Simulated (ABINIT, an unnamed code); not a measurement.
# SiC (Moissanite 3C): response to strain, field and displacements, part 4 of 4

How stiff is SiC (Moissanite 3C), and how do its ions respond?

ABINIT 10.8.3; DFT LDA, scalar-relativistic, plane waves, PseudoDojo norm-conserving pseudopotentials.

So far. Step 6 (Zone-centre analysis): The rule moves no optical mode by more than 0.1 cm⁻¹. Step 9 (Side by side: ABINIT PseudoDojo and the unnamed code, PseudoDojo): At the zone centre the largest difference (acoustic modes at Γ apart) is 0.003 % of the highest mode.

**10. Finite strains in the unnamed code**

Finite strains of the cell give the same constants by another road.

input.yaml

```yaml
crystal:
  lattice:
    - [0.0, 2.1628404194, 2.1628404194]
    - [2.1628404194, 0.0, 2.1628404194]
    - [2.1628404194, 2.1628404194, 0.0]
  atoms:
    - { symbol: Si, position: [0.0, 0.0, 0.0] }
    - { symbol: C, position: [0.25, 0.25, 0.25] }
kpoints:
  mp_grid: { grid: [12, 12, 12] }
hamiltonian:
  xc: lda
  pseudopotentials: { kind: nc, accuracy: standard }
scf:
  occupations: { method: fixed }
output:
  forces: true
  stress: true
  eigenvalues: true
basis:
  ecutwfc: 1006.821
elastic:
  mode: relaxed_ion
```

The run is started by

```console
dft run input.yaml --threads 8 --pin off --max-ram 16384MiB --backend cpu --events-out ev --progress --plain --runs-dir out
```

Output:

```text
[...]
Crystal: 2 atoms, lattice volume = 20.235 Å³
Basis set: ecut = 1006.821 eV, 1459 PW (Γ)
Bands: 8, of which v1, the nominal top of the filled ones, is band 4 counted from 1 (3 counted from 0)
Symmetry: 24 space group operations
[...]
k-points: 72 of 1728 (time reversal used)
[...]
SCF iter   1: F=—  HF=-282.454908 eV  |F-HF|=—  |Δ(HF+E_count)|=         —  Δρ=1.48e-1  dr2=5.28e0  ethr=3.10e-3  ⟨swp⟩=4.6  Hψ=4119  notcnv=0  defer=129
[...]
SCF iter   9: F=-280.731215 eV  HF=-280.731215 eV  |F-HF|=3.41e-13  |Δ(HF+E_count)|=  5.68e-13  Δρ=2.98e-8  dr2=6.65e-14  ethr=1.00e-12  ⟨swp⟩=6.2  Hψ=3215  notcnv=0
SCF 1 converged in 9 iterations: F = -280.731215 eV  dr2 = 6.65e-14
Crystal: 2 atoms, lattice volume = 20.154 Å³
Symmetry: 8 space group operations
k-points: 163 of 1728 (time reversal used)
[...]
iter 1 solved again at ethr=3.70e-6 eV; its pass at ethr=3.10e-3 eV (dr2=2.96e-4 eV) is discarded
[...]
SCF iter   7: F=-280.730789 eV  HF=-280.730789 eV  |F-HF|=5.68e-14  |Δ(HF+E_count)|=  5.12e-13  Δρ=1.13e-8  dr2=9.40e-15  ethr=1.00e-12  ⟨swp⟩=5.0  Hψ=4538  notcnv=0
SCF 2 converged in 7 iterations: F = -280.730789 eV  dr2 = 9.40e-15
Crystal: 2 atoms, lattice volume = 20.316 Å³
[...]
SCF iter   5: F=-280.730793 eV  HF=-280.730793 eV  |F-HF|=5.68e-14  |Δ(HF+E_count)|=  1.02e-12  Δρ=1.35e-8  dr2=2.48e-14  ethr=1.00e-12  ⟨swp⟩=4.9  Hψ=4357  notcnv=0
SCF 3 converged in 5 iterations: F = -280.730793 eV  dr2 = 2.48e-14
Crystal: 2 atoms, lattice volume = 20.275 Å³
SCF iter   1: F=—  HF=-280.731102 eV  |F-HF|=—  |Δ(HF+E_count)|=         —  Δρ=9.69e-7  dr2=1.36e-11  ethr=1.00e-12  ⟨swp⟩=7.6  Hψ=10505  notcnv=0  defer=211
[...]
SCF iter   4: F=-280.731102 eV  HF=-280.731102 eV  |F-HF|=0.00e0  |Δ(HF+E_count)|=  2.61e-12  Δρ=3.06e-9  dr2=8.96e-16  ethr=1.00e-12  ⟨swp⟩=4.1  Hψ=3921  notcnv=0
SCF 4 converged in 4 iterations: F = -280.731102 eV  dr2 = 8.96e-16
Crystal: 2 atoms, lattice volume = 20.195 Å³
SCF iter   1: F=—  HF=-280.731091 eV  |F-HF|=—  |Δ(HF+E_count)|=         —  Δρ=1.84e-6  dr2=5.34e-11  ethr=1.00e-12  ⟨swp⟩=8.2  Hψ=10147  notcnv=0  defer=208
[...]
SCF iter   4: F=-280.731091 eV  HF=-280.731091 eV  |F-HF|=1.71e-13  |Δ(HF+E_count)|=  7.50e-12  Δρ=6.62e-9  dr2=2.55e-15  ethr=1.00e-12  ⟨swp⟩=2.8  Hψ=4895  notcnv=0
SCF 5 converged in 4 iterations: F = -280.731091 eV  dr2 = 2.55e-15
Symmetry: 4 space group operations
k-points: 280 of 1728 (time reversal used)
[...]
SCF iter   8: F=-280.730911 eV  HF=-280.730911 eV  |F-HF|=5.68e-14  |Δ(HF+E_count)|=  1.14e-13  Δρ=1.16e-8  dr2=9.19e-15  ethr=1.00e-12  ⟨swp⟩=5.0  Hψ=7451  notcnv=0
SCF 6 converged in 8 iterations: F = -280.730911 eV  dr2 = 9.19e-15
relax step   1: F+E_penalty+E_count = -280.73091088 eV  Δ(F+E_penalty+E_count) = +0.000e0 eV  max|allowed force component| = 3.465e-2 eV/Å  Δτ_max = 0.0000 Å  (8 SCF iters, accepted)
[...]
SCF iter   6: F=-280.730929 eV  HF=-280.730929 eV  |F-HF|=5.68e-14  |Δ(HF+E_count)|=  8.53e-13  Δρ=3.88e-8  dr2=9.57e-14  ethr=1.00e-12  ⟨swp⟩=3.1  Hψ=8942  notcnv=0
SCF 7 converged in 6 iterations: F = -280.730929 eV  dr2 = 9.57e-14
relax step   2: F+E_penalty+E_count = -280.73092888 eV  Δ(F+E_penalty+E_count) = -1.801e-5 eV  max|allowed force component| = 2.216e-2 eV/Å  Δτ_max = 0.0003 Å  (6 SCF iters, accepted)
SCF iter   1: F=—  HF=-280.730943 eV  |F-HF|=—  |Δ(HF+E_count)|=         —  Δρ=1.56e-4  dr2=4.24e-6  ethr=5.28e-7  ⟨swp⟩=4.8  Hψ=12837  notcnv=0  defer=559
[...]
SCF iter   7: F=-280.730941 eV  HF=-280.730941 eV  |F-HF|=0.00e0  |Δ(HF+E_count)|=  1.14e-13  Δρ=8.99e-9  dr2=1.11e-14  ethr=1.00e-12  ⟨swp⟩=5.0  Hψ=7348  notcnv=0
SCF 8 converged in 7 iterations: F = -280.730941 eV  dr2 = 1.11e-14
relax step   3: F+E_penalty+E_count = -280.73094134 eV  Δ(F+E_penalty+E_count) = -1.246e-5 eV  max|allowed force component| = 3.018e-7 eV/Å  Δτ_max = 0.0006 Å  (7 SCF iters, accepted)
[...]
relax step   1: F+E_penalty+E_count = -280.73112619 eV  Δ(F+E_penalty+E_count) = +0.000e0 eV  max|allowed force component| = 1.732e-2 eV/Å  Δτ_max = 0.0000 Å  (8 SCF iters, accepted)
[...]
relax step   2: F+E_penalty+E_count = -280.73113381 eV  Δ(F+E_penalty+E_count) = -7.613e-6 eV  max|allowed force component| = 5.582e-7 eV/Å  Δτ_max = 0.0004 Å  (6 SCF iters, accepted)
[...]
relax step   1: F+E_penalty+E_count = -280.73112619 eV  Δ(F+E_penalty+E_count) = +0.000e0 eV  max|allowed force component| = 1.732e-2 eV/Å  Δτ_max = 0.0000 Å  (8 SCF iters, accepted)
[...]
relax step   2: F+E_penalty+E_count = -280.73113381 eV  Δ(F+E_penalty+E_count) = -7.613e-6 eV  max|allowed force component| = 4.510e-9 eV/Å  Δτ_max = 0.0004 Å  (6 SCF iters, accepted)
[...]
relax step   1: F+E_penalty+E_count = -280.73091088 eV  Δ(F+E_penalty+E_count) = +0.000e0 eV  max|allowed force component| = 3.465e-2 eV/Å  Δτ_max = 0.0000 Å  (8 SCF iters, accepted)
[...]
SCF iter   7: F=-280.730941 eV  HF=-280.730941 eV  |F-HF|=1.14e-13  |Δ(HF+E_count)|=  2.27e-13  Δρ=7.51e-9  dr2=4.93e-15  ethr=1.00e-12  ⟨swp⟩=4.2  Hψ=6782  notcnv=0
SCF 17 converged in 7 iterations: F = -280.730941 eV  dr2 = 4.93e-15
relax step   2: F+E_penalty+E_count = -280.73094134 eV  Δ(F+E_penalty+E_count) = -3.047e-5 eV  max|allowed force component| = 1.143e-6 eV/Å  Δτ_max = 0.0009 Å  (7 SCF iters, accepted)
[...]
SCF iter   2: F=-280.730941 eV  HF=-280.730941 eV  |F-HF|=1.71e-13  |Δ(HF+E_count)|=  1.14e-13  Δρ=3.43e-9  dr2=7.11e-16  ethr=1.00e-12  ⟨swp⟩=4.4  Hψ=6855  notcnv=0
SCF 18 converged in 2 iterations: F = -280.730941 eV  dr2 = 7.11e-16
SCF converged after 9 iterations
Free energy (F): -280.731215 eV
[...]
Internal energy: -280.731215 eV  (E = F + TS)
E sigma→0 (E₀):  -280.731215 eV
Fermi energy:    9.534295 eV
[...]
--- Stress (GPa, compression-positive) ---
        0.003589      -0.000000      -0.000000
        0.000000       0.003589       0.000000
       -0.000000       0.000000       0.003589
  P = ⅓ Tr σ = 0.0036 GPa (0.036 kbar)
--- Band table (eV; the first three rows and the last of 72) ---
[...]
--- Elastic constants: 2 strain directions × 4 members + reference (group order 24) ---
  dense FFT box of the reference and of every strained cell: 32×32×32
  strains applied: 11, 23; error gains: componentwise 1.00 (the most a stress slope's error grows in a printed constant), spectral 1.73 (1 for all six strains in a standard setting)
  C = ∂σ_k/∂η_j (tension-positive GPa; Voigt order 11 22 33 23 13 12):
       403.248    140.636    140.636      0.000      0.000     -0.000
       140.636    403.248    140.636      0.000      0.000     -0.000
       140.636    140.636    403.248      0.000      0.000     -0.000
        -0.000      0.000      0.000    254.452      0.000     -0.000
        -0.000     -0.000      0.000     -0.000    254.452      0.000
         0.000     -0.000      0.000      0.000      0.000    254.452
  reference stress σ⁰ (GPa):     -0.004     -0.004     -0.004     -0.000      0.000      0.000
  C* (energy form; C + prestress term) asymmetry max|C*_kj − C*_jk| = 2.842e-14 GPa — a small one proves nothing (zero by symmetry where the batch's group is 432, −43m or m−3m); a large one is finite-difference/SCF noise where every solve meets its electron count
  moduli (Voigt/Reuss/Hill, GPa): K = 228.17/228.17/228.17   G = 205.19/185.04/195.12   E = 455.51   ν = 0.167
  mechanically stable: yes (min eigenvalue of sym C = 254.45 GPa)
  strain η (Voigt 11):  stress-route row diagonal C_11 = 403.25 GPa, energy-path curvature d²(F+E_count+ΔE)/dδ²/Ω₀ = 403.22 GPa
    cells at ±δ against ±2δ: C11 403.26 and 403.28 GPa, apart by 0.01 % of the column's largest entry
         δ    σ_11 (GPa)             F (eV)   n_scf  n_hpsi   n_pw
    -4.000e-3      -1.6205        -280.7307895       7   24945   1480   relax 0 steps, max|allowed force component| 1.11e-16 eV/Å
    -2.000e-3      -0.8111        -280.7310915       4   20625   1484   relax 0 steps, max|allowed force component| 1.11e-16 eV/Å
     2.000e-3       0.8019        -280.7311020       4   20054   1484   relax 0 steps, max|allowed force component| 1.11e-16 eV/Å
     4.000e-3       1.6057        -280.7307931       5   21360   1492   relax 0 steps, max|allowed force component| 1.11e-16 eV/Å
[...]
δ    σ_23 (GPa)             F (eV)   n_scf  n_hpsi   n_pw
    -4.000e-3      -1.0178        -280.7309413       2   25623   1484   relax 3 steps, max|allowed force component| 3.02e-7 eV/Å
    -2.000e-3      -0.5089        -280.7311338       2   25826   1484   relax 2 steps, max|allowed force component| 5.58e-7 eV/Å
     2.000e-3       0.5089        -280.7311338       2   25838   1484   relax 2 steps, max|allowed force component| 4.51e-9 eV/Å
     4.000e-3       1.0178        -280.7309413       2   25644   1484   relax 2 steps, max|allowed force component| 1.14e-6 eV/Å
```

It took 46 s on 8 threads of Arm Neoverse N1, shared host; peak memory 0.51 GiB.

Numbers from this step:

```yaml
pressure: 0.003589 GPa
```

The Voigt bulk modulus by finite strains is 228.2 GPa.

**11. Side by side**

The two runs side by side. Further quantities:

```csv
quantity,ABINIT,unnamed code
C11 (GPa),404.3,403.2
C12 (GPa),141.2,140.6
C13 (GPa),141.2,140.6
C22 (GPa),404.3,403.2
C23 (GPa),141.2,140.6
C33 (GPa),404.3,403.2
C44 (GPa),254.9,254.4
C55 (GPa),254.9,254.4
C66 (GPa),254.9,254.4
```

**12. Results**

| Quantity | Value |
| --- | --- |
| space group after relaxation | F-43m |
| volume per atom | 10.1 Å³ |
| highest optical zone-centre mode (no LO-TO term) | 798.0 cm⁻¹ |
| highest mode moved by the LO-TO term | 974.0 cm⁻¹ |
| mean high-frequency dielectric constant | 6.87 |
| largest Born charge in size (third of the trace) | 2.72 e |
| mean static dielectric constant | 10.2 |
| C11, C33, C44, C12 (relaxed ions) | 404.3, 404.3, 254.9, 141.2 GPa |
| imaginary optical modes at the zone centre (no q mesh in this session) | none |
| largest difference from the unnamed code, PseudoDojo | 0.02 cm⁻¹ |

In words: SiC (Moissanite 3C) has a bulk modulus of 228.9 GPa (Voigt mean, relaxed ions). Its largest piezoelectric constant is 0.043 C/m² in size. At the LDA level the optical modes of SiC (Moissanite 3C) at the zone centre (no LO-TO term) lie at 798 cm⁻¹. Along the directions run, the highest mode that the macroscopic field moves lies at 974 cm⁻¹. Lattice motion raises the mean dielectric constant from 6.87 to 10.23. Letting the ions relax under strain lowers the stiffness by up to 30 GPa. Strain response and finite strains agree within 0.3 % of the largest constant. The Lyddane-Sachs-Teller relation holds: (ωLO/ωTO)² is 1.49 and ε₀/ε∞ is 1.49. ABINIT PseudoDojo and the unnamed code, PseudoDojo agree to 0.02 cm⁻¹ (0.003 % of the highest mode compared) on all solved modes but the acoustic ones at Γ, without the LO-TO term. These are harmonic frequencies at zero temperature: anharmonic shifts and linewidths and thermal expansion are left out. The unnamed code warns that the cutoff lies 10 % under the one recommended for these files; agreement at one cutoff is not convergence.

Calculation against experiment:

| quantity | measured | LDA PseudoDojo norm-conserving, ABINIT | LDA PseudoDojo norm-conserving |
| --- | --- | --- | --- |
| lattice constant a (Å) | 4.357 | 4.326 (-0.7 %) | - |
| ε∞ (mean of the tensor) | 6.49 | 6.87 (+5.9 %) | 6.87 (+5.8 %) |
| infrared mode, TO at Gamma (cm⁻¹) | 797.5 | 798 (+0.1 %) | 798 (+0.1 %) |

Measured values from arxiv:1210.3244 (2012), arxiv:astro-ph/9903031 (1999) and arxiv:0803.1210 (2008).

Verdict: The lattice constant a is off by -0.7 %: fair agreement. The ε∞ is off by +5.9 % at LDA PseudoDojo norm-conserving, ABINIT: good agreement. The infrared mode is off by +0.1 % at LDA PseudoDojo norm-conserving, ABINIT: good agreement. The grades are ours: good and fair within 0.7 and 1.5 % for the lattice constant a, 7 and 18 % for the ε∞ and 3 and 7 % for the infrared mode. For lattice constants and infrared mode the calculation has a static lattice, without zero-point motion or thermal expansion (measured at up to 292 K).

[Host names and launcher messages were left out of these logs when they were recorded.]

[Logs are printed without paths, hosts, clocks, repeated set-up lines and the standing remarks that a program may print on its own settings, such as how far it seeks lower states.]

[Hosts, paths, dates, database ids (printed as entryN), source tags and the programs' standing remarks are cut or masked in the printed files.]
